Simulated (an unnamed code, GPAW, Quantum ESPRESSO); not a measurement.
# The valence band of TlCl as photoemission sees it, part 7 of 7

Wanted: projected DOS of TlCl, weighted into photoemission and X-ray emission spectra, at several levels of theory.

unnamed code, Quantum ESPRESSO 7.5 and GPAW 26.7.0; DFT, PBE, plane-wave PAW, default files, scalar-relativistic (the session's first sound run).

So far, pressure (GPa): step 2 (the base run, PBE) 1.29; step 3 (with spin–orbit coupling, PBE spin-orbit) 1.11; step 4 (with PBEsol) -1.35; step 5 (a coarser DOS mesh, PBE) 1.29; step 6 (the same cell in Quantum ESPRESSO) 0.429.

The database entry behind the starting cell differs from later determinations by our own check (0.1 to 0.3 % short, probably kX units), so it need not match the best structure at ambient conditions.

### 10. GPAW, plane waves

This step: DFT, PBE, PAW datasets of GPAW, plane waves, scalar-relativistic (GPAW 26.7.0).

GPAW, with its own PAW datasets and plane waves, is a further check on the main run's cell.

run.py reads:

```python
import json
import numpy as np
from ase import Atoms
from ase.parallel import paropen
from gpaw import GPAW, PW, FermiDirac, Mixer, MixerDif, setup_paths

atoms = Atoms(['Tl', 'Cl'],
              cell=[[3.834, 0.0, 0.0], [0.0, 3.834, 0.0], [0.0, 0.0, 3.834]],
              scaled_positions=[[0.0, 0.0, 0.0], [0.5, 0.5, 0.5]],
              pbc=(True, True, True))
params = dict(mode=PW(420),
              xc='PBE',
              kpts={'size': (8, 8, 8), 'gamma': True},
              occupations=FermiDirac(0.02),
              nbands=-8,
              maxiter=200,
              txt='gs.txt')
atoms.calc = calc = GPAW(**params)
atoms.get_potential_energy()
ef = calc.get_fermi_level()
nk, ns = len(calc.get_ibz_k_points()), calc.get_number_of_spins()
out = dict(free=atoms.get_potential_energy(force_consistent=True), ef=ef, nel=calc.get_number_of_electrons(), cell=atoms.cell[:], frac=atoms.get_scaled_positions(wrap=False),
           eig=[[calc.get_eigenvalues(k, s) for k in range(nk)] for s in range(ns)], forces=atoms.get_forces(apply_constraint=False))
dense = calc.fixed_density(kpts={'size': (10, 10, 10), 'gamma': True}, txt='dos.txt')
out['eig_dense'] = [[dense.get_eigenvalues(k, s) for k in range(len(dense.get_ibz_k_points()))] for s in range(ns)]
dos = dense.dos(shift_fermi_level=False)
e = ef + np.arange(-28, 12, 0.05)
out['e'], out['dos'] = e - ef, dos.raw_dos(e, width=0.1)
kpts = [[0.0, 0.0, 0.0], [0.0, 0.033333, 0.0], [0.0, 0.066667, 0.0], [0.0, 0.1, 0.0], ..., [0.5, 0.5, 0.0]]  # list cut here
bands = calc.fixed_density(kpts=kpts, symmetry='off', txt='bands.txt', convergence={'bands': -2})
out['band_e'] = [[bands.get_eigenvalues(k, s) for k in range(len(kpts))] for s in range(ns)]
with paropen('out.json', 'w') as f:
    json.dump(out, f, default=lambda a: a.tolist())
```

Started as:

```bash
> OMP_NUM_THREADS=1 mpirun -n 4 gpaw python run.py > run.log
```

Numbers of over 12 decimals in the logs are rounded to 6 here.

Log:

```text
__  _  _
 | _ |_)|_||  |
 |__||  | ||/\| - 26.7.0

units:  Angstrom and eV
cores:  4
OpenMP: True

Versions:

Paths:

Git-hashes:

OMP_NUM_THREADS: 1

Environment variables:
  GPAW_CPUPY:          False
  GPAW_DEBUG:          False
  GPAW_MPI_BACKEND:    cgpaw
  GPAW_MPI_OPTIONS:    None
  GPAW_NO_C_EXTENSION: False
  GPAW_NO_GPU_MPI:     False
  GPAW_TRACE:          False
  GPAW_USE_GPUS:       False

Input parameters:
  mode=PW(ecut=420.0),
  kpts=MonkhorstPack(size=(8, 8, 8), gamma=True),
  maxiter=200,
  nbands=-8,
  occupations=Occupations(name='fermi-dirac', width=0.02, fixmagmom=False),
  xc=XC(name='PBE')

Diagonalizing LCAO Hamiltonian
Converting LCAO to pw mode
   .--------.
  /|        |
 * |        |
 | |  Cl    |
 | |        |
 | .--------.
 |/        /
 Tl-------*

Atoms  # Å, Bohr magnetons
|   | symbol |        x |        y |        z |    initial magnetic moments |
|---|--------|----------|----------|----------|-----------------------------|
| 0 |     Tl | 0.000000 | 0.000000 | 0.000000 | ( 0.0000,  0.0000,  0.0000) |
| 1 |     Cl | 1.917000 | 1.917000 | 1.917000 | ( 0.0000,  0.0000,  0.0000) |

Unit cell  # Å
| periodic |        x |        y |        z |  lengths |    angles |
|----------|----------|----------|----------|----------|-----------|
|      yes | 3.834000 | 0.000000 | 0.000000 | 3.834000 | 90.000000 |
|      yes | 0.000000 | 3.834000 | 0.000000 | 3.834000 | 90.000000 |
|      yes | 0.000000 | 0.000000 | 3.834000 | 3.834000 | 90.000000 |

Number of symmetries: 48
Symmetry operations  # r_c * U_cc + t_c -> r_c
|    | kind |            matrix            |
|----|------|------------------------------|
|  0 |  E   |  1, 0, 0,  0, 1, 0,  0, 0, 1 |
|  1 |  σ   |  1, 0, 0,  0, 1, 0,  0, 0,-1 |
|  2 |  σ   |  1, 0, 0,  0, 0, 1,  0, 1, 0 |
|  3 |  C4  |  1, 0, 0,  0, 0, 1,  0,-1, 0 |
|  4 |  C4  |  1, 0, 0,  0, 0,-1,  0, 1, 0 |
|  5 |  σ   |  1, 0, 0,  0, 0,-1,  0,-1, 0 |
|  6 |  σ   |  1, 0, 0,  0,-1, 0,  0, 0, 1 |
|  7 |  C2  |  1, 0, 0,  0,-1, 0,  0, 0,-1 |
|  8 |  σ   |  0, 1, 0,  1, 0, 0,  0, 0, 1 |
|  9 |  C2  |  0, 1, 0,  1, 0, 0,  0, 0,-1 |
| 10 |  C3  |  0, 1, 0,  0, 0, 1,  1, 0, 0 |
| 11 |  S6  |  0, 1, 0,  0, 0, 1, -1, 0, 0 |
| 12 |  S6  |  0, 1, 0,  0, 0,-1,  1, 0, 0 |
| 13 |  C3  |  0, 1, 0,  0, 0,-1, -1, 0, 0 |
| 14 |  C4  |  0, 1, 0, -1, 0, 0,  0, 0, 1 |
| 15 |  S4  |  0, 1, 0, -1, 0, 0,  0, 0,-1 |
| 16 |  C3  |  0, 0, 1,  1, 0, 0,  0, 1, 0 |
| 17 |  S6  |  0, 0, 1,  1, 0, 0,  0,-1, 0 |
| 18 |  σ   |  0, 0, 1,  0, 1, 0,  1, 0, 0 |
| 19 |  C4  |  0, 0, 1,  0, 1, 0, -1, 0, 0 |
| 20 |  C2  |  0, 0, 1,  0,-1, 0,  1, 0, 0 |
| 21 |  S4  |  0, 0, 1,  0,-1, 0, -1, 0, 0 |
| 22 |  S6  |  0, 0, 1, -1, 0, 0,  0, 1, 0 |
| 23 |  C3  |  0, 0, 1, -1, 0, 0,  0,-1, 0 |
| 24 |  S6  |  0, 0,-1,  1, 0, 0,  0, 1, 0 |
| 25 |  C3  |  0, 0,-1,  1, 0, 0,  0,-1, 0 |
| 26 |  C4  |  0, 0,-1,  0, 1, 0,  1, 0, 0 |
| 27 |  σ   |  0, 0,-1,  0, 1, 0, -1, 0, 0 |
| 28 |  S4  |  0, 0,-1,  0,-1, 0,  1, 0, 0 |
| 29 |  C2  |  0, 0,-1,  0,-1, 0, -1, 0, 0 |
| 30 |  C3  |  0, 0,-1, -1, 0, 0,  0, 1, 0 |
| 31 |  S6  |  0, 0,-1, -1, 0, 0,  0,-1, 0 |
| 32 |  C4  |  0,-1, 0,  1, 0, 0,  0, 0, 1 |
| 33 |  S4  |  0,-1, 0,  1, 0, 0,  0, 0,-1 |
| 34 |  S6  |  0,-1, 0,  0, 0, 1,  1, 0, 0 |
| 35 |  C3  |  0,-1, 0,  0, 0, 1, -1, 0, 0 |
| 36 |  C3  |  0,-1, 0,  0, 0,-1,  1, 0, 0 |
| 37 |  S6  |  0,-1, 0,  0, 0,-1, -1, 0, 0 |
| 38 |  σ   |  0,-1, 0, -1, 0, 0,  0, 0, 1 |
| 39 |  C2  |  0,-1, 0, -1, 0, 0,  0, 0,-1 |
| 40 |  σ   | -1, 0, 0,  0, 1, 0,  0, 0, 1 |
| 41 |  C2  | -1, 0, 0,  0, 1, 0,  0, 0,-1 |
| 42 |  C2  | -1, 0, 0,  0, 0, 1,  0, 1, 0 |
| 43 |  S4  | -1, 0, 0,  0, 0, 1,  0,-1, 0 |
| 44 |  S4  | -1, 0, 0,  0, 0,-1,  0, 1, 0 |
| 45 |  C2  | -1, 0, 0,  0, 0,-1,  0,-1, 0 |
| 46 |  C2  | -1, 0, 0,  0,-1, 0,  0, 0, 1 |
| 47 |  i   | -1, 0, 0,  0,-1, 0,  0, 0,-1 |

BZ-sampling:
  Number of BZ points: 512
  Number of IBZ points: 35

  Monkhorst-Pack size: [8, 8, 8]
  Monkhorst-Pack shift: [0.0625, 0.0625, 0.0625]

K-points  # in reciprocal-cell coordinates
|     |                                coordinates |     weight |
|-----|--------------------------------------------|------------|
|   0 | (  0.00000000,   0.00000000,   0.00000000) | 0.00195312 |
|   1 | (  0.12500000,   0.00000000,   0.00000000) | 0.01171875 |
|   2 | (  0.12500000,   0.12500000,   0.00000000) | 0.02343750 |
|   3 | (  0.12500000,   0.12500000,   0.12500000) | 0.01562500 |
|   4 | (  0.25000000,   0.00000000,   0.00000000) | 0.01171875 |
|   5 | (  0.25000000,   0.12500000,   0.00000000) | 0.04687500 |
|   6 | (  0.25000000,   0.12500000,   0.12500000) | 0.04687500 |
|   7 | (  0.25000000,   0.25000000,   0.00000000) | 0.02343750 |
|   8 | (  0.25000000,   0.25000000,   0.12500000) | 0.04687500 |
|   9 | (  0.25000000,   0.25000000,   0.25000000) | 0.01562500 |
| ... |                                            |            |
|  34 | (  0.50000000,   0.50000000,   0.50000000) | 0.00195312 |

Plane wave coefficients: 1141
Cutoff: 420.0 eV

Spin-components: 1 (collinear spins)
Bands:           18
Projectors:      11
Spin-degeneracy: 2
Datatype:        complex128

  Storage: CPU
  Wave functions: 11_501_280 bytes (2_875_320 per core)
  Projectors: 14_057_120 bytes (3_514_280 per core)

Parallelization:
  kpt:    4
  domain: 1
  band:   1

Density:
  Valence electrons: 20.0
  Components: 1
  Grid points: [20 20 20]
  Charge: 0.0  # |e|

Potential:
  Grid points: [20 20 20]

species:
  Tl:
    name:    Thallium
    Z:       81.0
    valence: 13
    core:    68
    charge:  0.0  # [|e|]
    file:    Tl.PBE.gz
    compensation charges:
      type: gauss
      rc: 0.38  # [Å]
      lmax: 2
    cutoffs:
      filter: 2.11  # [Å]
      core: 2.55  # [Å]
    projectors
    | kind |    occ | energy [eV] | rcut [Å] |
    |------|--------|-------------|----------|
    |   6s |  2.000 |      -9.493 |    1.212 |
    |   6p |  1.000 |      -2.379 |    1.270 |
    |   5d | 10.000 |     -15.517 |    1.191 |
    |    s |        |      17.718 |    1.212 |
    |    p |        |      24.832 |    1.270 |
    |    d |        |      11.695 |    1.191 |

    Using partial waves for Tl as LCAO basis

  Cl:
    name:    Chlorine
    Z:       17.0
    valence: 7
    core:    10
    charge:  0.0  # [|e|]
    file:    Cl.PBE.gz
    compensation charges:
      type: gauss
      rc: 0.25  # [Å]
      lmax: 2
    cutoffs:
      filter: 1.40  # [Å]
      core: 1.49  # [Å]
    projectors
    | kind |    occ | energy [eV] | rcut [Å] |
    |------|--------|-------------|----------|
    |   3s |  2.000 |     -20.689 |    0.794 |
    |   3p |  5.000 |      -8.594 |    0.794 |
    |    s |        |       6.523 |    0.794 |
    |    p |        |      18.617 |    0.794 |
    |    d |        |       0.000 |    0.794 |

    Using partial waves for Cl as LCAO basis

Reference energy: -562599.929667  # eV

eigensolver:
  PPCG
  Converge bands: occupied
  niter=2

density mixing:
  MSR1-Mixer
  Pratt-step length: 0.05
  Maximum mixing coefficient: 0.75
  Old densities: 10
  SVD Regularization: 0.005
  Good broyden scale: 1.0
  Trust region scale: 1.0
  Backstep threshold: 4.0
  History deletion threshold: 6.0
  Fourier metric: weight=20.0, sigma=0.015

occupation numbers:
  Fermi-Dirac:
    width: 0.0200  # eV

poisson solver:
  ecut: 3360.0  # eV

xc functional:
  name: PBE with 2 nearest neighbor stencil

convergence criteria:
- Maximum [total energy] change in last 3 cyles: 0.0005 eV / valence electron
- Maximum integral of absolute [dens]ity change: 0.0001 electrons / valence electron
- Maximum integral of absolute [eigenst]ate change: 4e-08 eV^2 / valence electron
maximum number of iterations: 200

SCF iterations
|iter     |      energy | eigst |  dens |
|---------|-------------|-------|-------|
|iter:   1|   -6.489701 | -0.83 |       |
|iter:   2|   -6.411914 | -2.52 | -1.31 |
|iter:   3|   -6.133779 | -1.85 | -1.35 |
|iter:   4|   -6.132133 | -3.85 | -1.88 |
|iter:   5|   -6.132363c| -4.49 | -2.26 |
|iter:   6|   -6.132401c| -5.95 | -3.12 |
|iter:   7|   -6.132410c| -6.83 | -3.53 |
|iter:   8|   -6.132410c| -8.05c| -4.64c|

Converged in 8 steps
Energy contributions relative to reference atoms: (reference = -562599.929667)

Energy contributions:
  Kinetic:          13.338954
  Coulomb:         -13.706649
  Zero:              0.116746
  External:          0.000000
  Xc:               -5.881462
  Entropy:          -0.000000
  Spinorbit:         0.000000
  ----------------------------
  Free energy:      -6.132410
  Extrapolated:     -6.132410

dipole moment: (-15.887719, -15.887719, -15.887719)  # |e|*Ang

Fermi level: 4.186
Eigenvalues  # (at kpt = [0.000, 0.000, 0.000])
| band index |      eig [eV] | occ [0-2] |
|------------|---------------|-----------|
|          0 |       -10.502 |     2.000 |
|        ... |               |           |
|          2 |        -6.650 |     2.000 |
|          3 |        -6.406 |     2.000 |
|          4 |        -6.406 |     2.000 |
|          5 |        -6.406 |     2.000 |
|          6 |        -1.235 |     2.000 |
|          7 |         1.745 |     2.000 |
|          8 |         1.745 |     2.000 |
|          9 |         1.745 |     2.000 |
|         10 |        11.052 |     0.000 |
|         11 |        11.052 |     0.000 |
|         12 |        11.052 |     0.000 |
|         13 |        11.077 |     0.000 |
|         14 |        11.077 |     0.000 |
|         15 |        15.848 |     0.000 |
|         16 |        17.195 |     0.000 |
|         17 |        17.195 |     0.000 |

Gap: 2.030 eV
Transition (v -> c):
  (s=0, k=20, n=9, [0.50, 0.00, 0.00]) -> (s=0, k=20, n=10, [0.50, 0.00, 0.00])
No difference between direct/indirect transitions

Forces  # eV/Ang
|        x |        y |       z |
|----------|----------|---------|
|  0.00000 |  0.00000 | 0.00000 |  # Tl   0
| -0.00000 | -0.00000 | 0.00000 |  # Cl   1

  Forces:  0.018  #

Max RSS: 213.516  # MiB
```

Hardware: 4 MPI ranks of Arm Neoverse V2, shared host.

Numbers from this step:

```yaml
free_energy: -6.132 eV
fermi_energy: 4.186 eV
gap_on_the_path: 2.030 eV
least_direct_gap_on_the_path: 2.030 eV
gap_from_the_dos_mesh: 2.030 eV
```

Electronic bands along the path, in eV, zero at the valence-band maximum; v1 is the highest filled band, c1 the lowest empty one:

```csv
point,v4,v3,v2,v1,c1,c2,c3
Γ,-4.54,-1.56,-1.56,-1.56,7.75,7.75,7.75
0.47 of the way,-4.97,-1.37,-1.37,-1.10,4.63,7.18,7.18
X,-5.44,-1.12,-1.12,0.00,2.03,6.49,6.49
0.53 of the way,-4.79,-2.34,-1.14,-1.10,3.57,5.32,7.29
M,-3.33,-3.02,-3.02,-1.08,4.83,4.83,8.38
0.47 of the way,-4.85,-2.40,-1.20,-0.52,3.96,5.46,7.22
Γ,-4.54,-1.56,-1.56,-1.56,7.75,7.75,7.75
0.47 of the way,-4.68,-1.97,-1.97,-0.53,5.01,5.01,5.26
R,-2.12,-2.04,-2.04,-2.04,2.48,2.48,2.48
0.53 of the way,-4.44,-2.18,-1.58,-1.17,3.65,4.17,6.49
X,-5.44,-1.12,-1.12,0.00,2.03,6.49,6.49
jump to R,-2.12,-2.04,-2.04,-2.04,2.48,2.48,2.48
0.47 of the way,-2.80,-2.54,-2.54,-1.65,3.50,3.50,4.52
M,-3.33,-3.02,-3.02,-1.08,4.83,4.83,8.38
```

The electronic bands as a text plot (rows in eV, shown from -8.0 to 8.0 only):

```
    7.7 |+++         +    ++   +++++
    7.0 |   +++   +++       +++  + +                 +++       +
    6.4 | +    +++            +++   ++              +   ++    +
    5.7 |  +      ++        ++ +     +++              ++
    5.0 |           ++++++++  +        ++++        +         +  +
    4.4 |   +        ++  ++  +           + +      + ++      + ++
    3.7 |    +      +      ++             + +    +++++       +
    3.0 |     +    +                       +++  +++   +    ++
    2.4 |      ++++                           +++      ++++
    1.7 |
    1.0 |
    0.3 |
   -0.3 |     *****         **        ***             ****
   -1.0 |   *********************   **   **         ******     **
   -1.7 |****     ** *    *   ***********  ***   *******   ****
   -2.3 |           * *  *  **           *************    ****
   -3.0 |            *******                *    *          *****
   -3.7 |             ****                **      **
   -4.3 |**          *    **     ***     *          *
   -5.0 |  ****   ***       *****   *****            ***
   -5.7 |      ***                                      **
   -6.3 |
   -7.0 |
   -7.7 |
         Γ      X      M          Γ            R        X|R     M
```

The DOS has structure finer than the step of the table below, so its rows give means over 0.5 eV, whole bins alone (the curve runs from -15.0 to 7.93 eV). Peaks (eV: height): -13.47: 6.36, -9.77: 42.0.

Table of DOS by E, zero at the valence-band maximum; means over each step:

```csv
E (eV),DOS (states/eV/cell)
-14.5,0
-14.0,0.192
-13.5,3.72
-13.0,0.0897
-12.5,0
-12.0,0
-11.5,0
-11.0,0
-10.5,2.2e-4
-10.0,12.2
-9.5,7.82
-9.0,0
-8.5,0
-8.0,0
-7.5,0
-7.0,0
-6.5,0
-6.0,0
-5.5,0.202
-5.0,1.59
-4.5,1.12
-4.0,0.599
-3.5,0.269
-3.0,0.508
-2.5,1.71
-2.0,2.60
-1.5,3.57
-1.0,2.17
-0.5,1.56
0.0,0.110
0.5,0
1.0,0
1.5,0
2.0,0.0203
2.5,0.239
3.0,0.621
3.5,1.20
4.0,2.04
4.5,1.11
5.0,1.24
5.5,1.04
6.0,0.938
6.5,1.44
7.0,1.48
7.5,0.519
```

### 11. Cross-check between programs

Each program ran the same cell and functional with its own potentials and basis. Levels are from each run's zero of energy.

```csv
quantity,unnamed code,QE,GPAW
gap on the path (eV),2.08,2.08,2.03
```

### 12. Other settings

This step: DFT, PBE, plane-wave PAW, default files, scalar-relativistic; changed: kpoints.mp_grid.grid = [6, 6, 6], scf.lower_state_search = "light" (unnamed code).

Other settings are tried.

input.yaml reads:

```yaml
crystal:
  lattice:
    - [3.834, 0.0, 0.0]
    - [0.0, 3.834, 0.0]
    - [0.0, 0.0, 3.834]
  atoms:
    - { symbol: Tl, position: [0.0, 0.0, 0.0] }
    - { symbol: Cl, position: [0.5, 0.5, 0.5] }
kpoints:
  mp_grid: { grid: [6, 6, 6] }
scf:
  occupations: { method: fermi_dirac, width: 0.02 }
  n_extra_bands: 8
  lower_state_search: light
hamiltonian:
  xc: pbe
  pseudopotentials: { kind: paw }
output:
  forces: true
  stress: true
  dos:
    projected: true
    de: 0.05
    e_range: [-28, 12]
    nscf_kmesh: { grid: [12, 12, 12] }
```

Started as:

```bash
> dft run input.yaml --threads 4 --pin off --max-ram 8192MiB --backend cpu --events-out ev --progress --plain --runs-dir out
```

Log:

```text
[...]
Crystal: 2 atoms, lattice volume = 56.358 Å³
Basis set: ecut = 420 eV, 1141 PW (Γ), exchange–correlation on 54×54×54 points (8 copies of the dense FFT grid, shifted against one another)
Bands: 18, of which v1, the nominal top of the filled ones, is band 10 counted from 1 (9 counted from 0)
Symmetry: 48 space group operations
[...]
k-points: 20 of 216
[...]
SCF iter   1: F=—  HF=-12525.598256 eV  |F-HF|=—  |Δ(HF+E_count)|=         —  Δρ=4.22e-4  dr2=1.11e-4  ethr=1.77e-3  ⟨swp⟩=7.2  Hψ=1964  notcnv=0  defer=1
[...]
SCF iter   8: F=-12525.598256 eV  HF=-12525.598256 eV  |F-HF|=6.78e-9  |Δ(HF+E_count)|=   3.21e-8  Δρ=3.13e-6  dr2=9.08e-9  ethr=5.00e-10  ⟨swp⟩=7.8  Hψ=1490  notcnv=0
SCF 1 converged in 8 iterations: F = -12525.598256 eV  dr2 = 9.08e-9
[...]
SCF converged after 8 iterations
Free energy (F): -12525.598256 eV
[...]
Internal energy: -12525.598256 eV  (E = F + TS)
E sigma→0 (E₀):  -12525.598256 eV
Fermi energy:    6.254397 eV
[...]
--- Stress (GPa, compression-positive) ---
        1.293551       0.000000       0.000000
       -0.000000       1.293551       0.000000
        0.000000      -0.000000       1.293551
  P = ⅓ Tr σ = 1.2936 GPa (12.936 kbar)
--- Band table (eV; the first three rows and the last of 20) ---
  k-point 0: bands = [... 6 lower, 0.6618, 3.6828, 3.6828, 3.6828, 13.0061, 13.0061, 13.0344, 13.0344, ... 4 higher]
  k-point 1: bands = [... 6 lower, 0.4205, 3.7846, 3.7846, 3.9115, 10.8557, 12.7132, 12.7132, 13.1716, ... 4 higher]
  k-point 2: bands = [... 6 lower, -0.0236, 4.0000, 4.0000, 4.5734, 8.5494, 12.0787, 12.0787, 13.6074, ... 4 higher]
  k-point 19: bands = [... 6 lower, 3.0662, 3.1929, 3.1929, 3.1929, 7.7492, 7.7492, 7.7492, 18.0492, ... 4 higher]
```

It took 1 s on 4 threads; peak memory 0.3 GiB.

Residual by cycle:

cycle, log10 residual and a bar from the least value:
```
        1       -4.0 ###########################
        2       -3.5 ##############################
        3       -4.8 #####################
        4       -5.1 ####################
        5       -5.2 ###################
        6       -5.9 ##############
        7       -6.9 #######
        8       -8.0
```

The setting was moved on purpose (kpoints.mp_grid.grid = [6, 6, 6] and scf.lower_state_search = "light"), yet the run converged, and its energy lies within 1 meV an atom of the base run's, at the same geometry.

Side by side:

```csv
quantity,this run,sound run,difference
free energy (eV),-12525.60,-12525.60,3.2e-4
energy at zero smearing (eV),-12525.60,-12525.60,3.2e-4
Fermi energy (eV),6.2544,6.2541,2.6e-4
pressure (GPa),1.2936,1.2875,0.00607
gap on the k-mesh (eV),2.0749,2.0752,-2.9e-4
```

### 13. Outcome

| Property | Result |
| --- | --- |
| least gap on the mesh and the path | 2.08 eV |
| strongest listed peak within 13 eV of the zero, at 1486.7 eV | 9.8 eV binding, mostly Tl 5d |
| strongest listed peak within 13 eV of the zero, at 21.2 eV | 1.3 eV binding, mostly Cl 3p |
| Tl 5d centre of the filled part | -9.76 eV (10.0 states an atom) |
| PBE (2.3 s on 4 threads) | gap 2.08 eV, highest Al Kα peak within 13 eV at 9.8 eV (Tl 5d) |
| spin–orbit (16 s on 4 threads) | gap 1.60 eV, highest Al Kα peak within 13 eV at 8.9 eV (Tl 5d) |
| PBEsol (1.8 s on 4 threads) | gap 1.93 eV, highest Al Kα peak within 13 eV at 9.7 eV (Tl 5d) |
| coarse-dos (0.78 s on 4 threads) | gap 2.08 eV on a coarse mesh, an upper bound, highest Al Kα peak within 13 eV at 9.8 eV (Tl 5d) |
| qe | gap 2.08 eV, highest Al Kα peak within 13 eV at 9.8 eV (Tl 5d) |

What this shows: TlCl is an insulator or semiconductor at the base level (gap 2.08 eV), and its valence spectrum changes with photon energy as the shells' cross sections do. At 1486.7 eV the valence spectrum has its highest listed peak within 13 eV at 9.8 eV (Tl 5d). The shell named is the one with most of the intensity, cross sections included, not always the one with most states there. With spin-orbit coupling on, the gap on the path moves from 2.08 to 1.60 eV. With PBEsol, the gap on the path moves from 2.08 to 1.93 eV. With coarser mesh for the DOS, the gap stays within 0.02 eV. The plane-wave programs agree on the gap on the path to 0.05 eV. At 21.2 eV the area is led by Cl 3p (95 %), at 8047.8 eV by Tl 5d (85 %), a shell that the model's window at 21.2 eV leaves out. Kohn–Sham levels aren't quasiparticle energies, so peak positions are approximate. Semilocal functionals underbind filled localised shells, so the Tl 5d peak should lie deeper in a measurement, and spin–orbit coupling splits d and f lines of heavy atoms. Each run has its own recipe for the spectra (widths, photon energies, in some runs the light), so peak heights and places can differ between runs for that reason too. Semilocal Kohn–Sham gaps are too small as a rule.

[Logs are printed without paths, hosts, clocks, repeated set-up lines and the standing remarks that a program may print on its own settings, such as how far it seeks lower states.]

[Hosts, paths, dates, database ids (printed as entryN), source tags and the programs' standing remarks are cut or masked in the printed files.]

[Maps of the electrostatic potential energy from the unnamed code leave out the sawtooth potential of an applied field or a dipole correction, so their vacuum need not be flat; work functions include it.]

[Peak lists hold at most the 14 tallest peaks of each spectrum; further lines can be left out.]
